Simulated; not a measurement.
# Where V_Mg-V_O puts its levels in the gap of MgO (Fm-3m), part 2 of 2

Aim: at which Fermi levels does V_Mg-V_O in MgO (Fm-3m) change its charge? The model is a cell of 54 host atoms with 1 Mg and 1 O taken out.

Place-levels on r2SCAN runs: charge-transition levels and formation energies with image-charge correction and potential alignment at the atomic sites; PAW set soft_1.

So far. Step 3 (Placing the levels, r2SCAN): Under r2SCAN the gap is 5.68 eV, (+1/0) -0.01 (outside the gap) (with band filling), (0/−1) 3.03 eV.

**4. Effect of the sampling**

The relaxations' own energies give the levels at their sampling, for comparison.

levels.relax_mesh.yaml

```yaml
host:
  run: host.relax.run
states: [qm1_M1.relax.run, q0.relax.run, q0_M2.relax.run, qp1_M1.relax.run]
chemical_potentials:
  Mg:
    energy: -1926.407918
    dataset: "<sha256 of the dataset>"
  O:
    energy: -565.989614
    dataset: <sha256 of the dataset>
```

Run with:

```sh
$ dft place-levels levels.relax_mesh.yaml -- --threads 4 --pin off --max-ram 7536MiB
```

Numbers of over 12 decimals in the logs are rounded to 6 here.

What it wrote:

```text
(+1/0) 0.003 eV above the valence edge, 5.656 eV under the conduction edge
(0/-1) 2.838 eV above the valence edge, 2.820 eV under the conduction edge
formation energy of charge +1: +10.033 eV with the Fermi level at the valence edge
formation energy of charge 0: +10.036 eV with the Fermi level at the valence edge
formation energy of charge -1: +12.874 eV with the Fermi level at the valence edge
  edges by r2scan, gap 5.659 eV; the host is sampled to repeats of 8.93 Å
[... the lines on each state left out ...]
```

Run time: 0.25 s. Hardware: 4 threads of Intel Xeon Platinum 8259CL at 2.50GHz (Skylake/Cascade Lake), shared host.

Levels between neighbouring charges, in eV above the valence top:

```tsv
	gap (eV)	(+1/0)	(0/−1)
one point at (¼, ¼, ¼)	5.66	0.00	2.84
a 2×2×2 shifted mesh	5.68	-0.01	3.03
```

Going from one point at (¼, ¼, ¼) to a 2×2×2 shifted mesh moves the levels that carry no band-filling term by up to 0.19 eV and formation energies against the elements by up to 0.28 eV; band-filling terms, which differ between samplings, are in these energies.

**5. Placing the levels, PBEsol**

PBEsol on the same structure is run to see how far the result rests on the functional, though not on the errors that semilocal functionals share; the sampling changes too, to one point at (¼, ¼, ¼), so differences hold both changes.

qm1_M1.pbesol/input.yaml

```yaml
crystal:
  checkpoint: "../qm1_M1.relax.run"
  host: checkpoint
total_charge: -1
basis:
  ecutwfc: 420
  xc_grid: 2
hamiltonian:
  xc: pbesol
  pseudopotentials: { kind: paw, paw: { folder: soft_1 }, xc_functional: pbe }
kpoints:
  mp_grid: { grid: [1, 1, 1], shift: [0.25, 0.25, 0.25] }
magnetization:
  spin_polarized: true
  initial_magnetization: 1
  spin_locking: { lock_magnetization: hard }
scf:
  occupations: { method: fermi_dirac, width: 0.01 }
  max_iter: 60
output:
  forces: true
  eigenvalues: true
  charged_corrections:
    epsilon: 3.24
    static_epsilon: 10.37
    defect_position: [0.583333, 0.583333, 0.416667]
checkpoint:
  write: "../qm1_M1.pbesol.run"
  compress: false
  write_wavefunctions: false
  write_every: 100000
```

Elapsed: 22 s, on 4 threads; peak memory 1.6 GiB.

levels.pbesol.yaml

```yaml
host:
  run: host.pbesol.run
states: [qm1_M1.pbesol.run, q0.pbesol.run, q0_M2.pbesol.run, qp1_M1.pbesol.run]
geometry_from:
  qm1_M1.pbesol.run: qm1_M1.relax.run
  q0.pbesol.run: q0.relax.run
  q0_M2.pbesol.run: q0_M2.relax.run
  qp1_M1.pbesol.run: qp1_M1.relax.run
chemical_potentials:
  Mg:
    energy: -1912.054729
    dataset: "<sha256 of the dataset>"
  O:
    energy: -558.291301
    dataset: <sha256 of the dataset>
```

Run with:

```sh
$ dft place-levels levels.pbesol.yaml -- --threads 4 --pin off --max-ram 7536MiB
```

What it wrote:

```text
(+1/0) 0.000 eV above the valence edge (-0.048 eV without the band-filling correction), 4.647 eV under the conduction edge
(0/-1) 2.573 eV above the valence edge, 2.074 eV under the conduction edge
formation energy of charge +1: +9.408 eV with the Fermi level at the valence edge
formation energy of charge 0: +9.408 eV with the Fermi level at the valence edge
formation energy of charge -1: +11.981 eV with the Fermi level at the valence edge
  edges by pbesol, gap 4.647 eV; the host is sampled to repeats of 8.93 Å
[... the lines on each state left out ...]
```

Run time: 0.48 s. Hardware: 4 threads.

Under PBEsol the gap is 4.65 eV, (+1/0) 0.00 (with band filling), (0/−1) 2.57 eV.

**6. A changed set-up**

In this try the input is made faulty on purpose, to show what that does.

A choice is tested by changing it alone.

levels.try0.yaml is levels.point.yaml with these lines changed:

```diff
-epsilon: 3.24
-static_epsilon: 10.37
+epsilon: 1.0001
+static_epsilon: 1.0001
```

Run with:

```sh
$ dft place-levels levels.try0.yaml -- --threads 4 --pin off --max-ram 7536MiB
```

What it wrote:

```text
[...]
(0/-1) 4.565 eV above the valence edge, 1.113 eV under the conduction edge
formation energy of charge +1: +10.141 eV with the Fermi level at the valence edge
formation energy of charge 0: +10.131 eV with the Fermi level at the valence edge
formation energy of charge -1: +14.696 eV with the Fermi level at the valence edge
vertical -1 to 0: no energy, since no alignment is typed
vertical +1 to 0: no energy, since no alignment is typed
  edges by r2scan, gap 5.678 eV; the host is sampled to repeats of 17.85 Å
[... the lines on each state left out ...]
```

Wall time 0.82 s (4 threads of Intel Xeon Platinum 8259CL at 2.50GHz (Skylake/Cascade Lake), shared host).

The change: no screening of the image charge.

Levels in eV above the valence top; the changed ones are not the defect's:

```tsv
	gap (eV)	(+1/0)	(0/−1)
changed	5.68	-0.01	4.56
as set up	5.68	-0.01	3.03
```

The largest shift is 1.54 eV, band-filling terms included.

**7. Cost and result**

Levels between neighbouring charges, in eV above each run's own valence top:

```tsv
	gap (eV)	(+1/0)	(0/−1)	CPU time a state at this stage (restarts are quicker than cold starts)
r2SCAN, 2×2×2 shifted mesh	5.68	-0.01	3.03	9.9 min
PBEsol on r2SCAN structures, (¼, ¼, ¼)	4.65	0.00	2.57	89 s
```

**8. Summary of results**

* gap of the host: 5.68 eV (r2SCAN)
* level (plus 1/0): 0.01 eV below the valence top (-0.03 eV above the valence top without the band-filling term)
* level (0/minus 1): 3.03 eV above the valence top
* lowest of the charges placed, just above the valence top (0.02 eV): 0
* lowest of the charges placed, just below the conduction bottom (0.02 eV): −1
* lowest formation energy at mid-gap of the charges run, Mg-rich: 4.21 eV
* lowest formation energy at mid-gap of the charges run, O-rich: 4.21 eV

What this shows: Of the charges placed (−1, 0 and +1), the lowest changes at 3.03 eV (0/−1) above the valence top, in a gap of 5.68 eV. Charges below −1 were not placed, so these runs say nothing of levels that involve them. States placed: +1 at 1 μB; 0 at 0 μB and 2 μB; −1 at 1 μB. Other spin states or structures, where not listed, weren't placed. The program finds carriers beyond a band edge of the host and adds a band-filling term at charge +1 (-0.03 eV); steps to such a charge show no bound level, and a defect level inside a band would be read the same way. Going from one point at (¼, ¼, ¼) to a 2×2×2 shifted mesh moves the levels that carry no band-filling term by up to 0.19 eV and formation energies against the elements by up to 0.28 eV; band-filling terms, which differ between samplings, are in these energies. The program doubts the alignment of potentials for at least one state, a sign that the cell is small. Keep in mind: the images are only 8.9 Å apart; r2SCAN makes the gap too small and tends to spread out bound carriers; where a gas molecule sets a chemical potential or the host's formation energy, its binding is uncorrected; force components of up to 0.20 eV/Å remain in a run at the final settings.

Calculation against experiment:

| quantity | measured | PBEsol | r2SCAN |
| --- | --- | --- | --- |
| band gap (least gap of the host) (eV) | 7.83 | 4.65 (-3.18 eV) | 5.68 (-2.15 eV) |

Measured values from arxiv:0908.1581 (2009).

How well it matches: For the band gap, of the levels listed nearest comes r2SCAN (-2.15 eV, a clear miss) and farthest PBEsol (-3.18 eV, a clear miss). Local and semilocal functionals usually give gaps below the measured ones. Zero-point and thermal motion shift the measured gap.

[Logs are printed without paths, hosts, clocks, repeated set-up lines and the standing remarks that a program may print on its own settings, such as how far it seeks lower states.]

[Hosts, paths, dates, database ids (printed as entryN), source tags and the programs' standing remarks are cut or masked in the printed files.]

[Where a table of states has a column of steps, it counts the stored structures, which are thinned; the runs took as many ionic steps or more.]

[A defect's name tells the site on which it was built; relaxed atoms can leave that site.]

[For some hosts the program warned that the k-mesh of the response run may be too coarse for force constants and the static dielectric constant; such warnings are not shown here.]
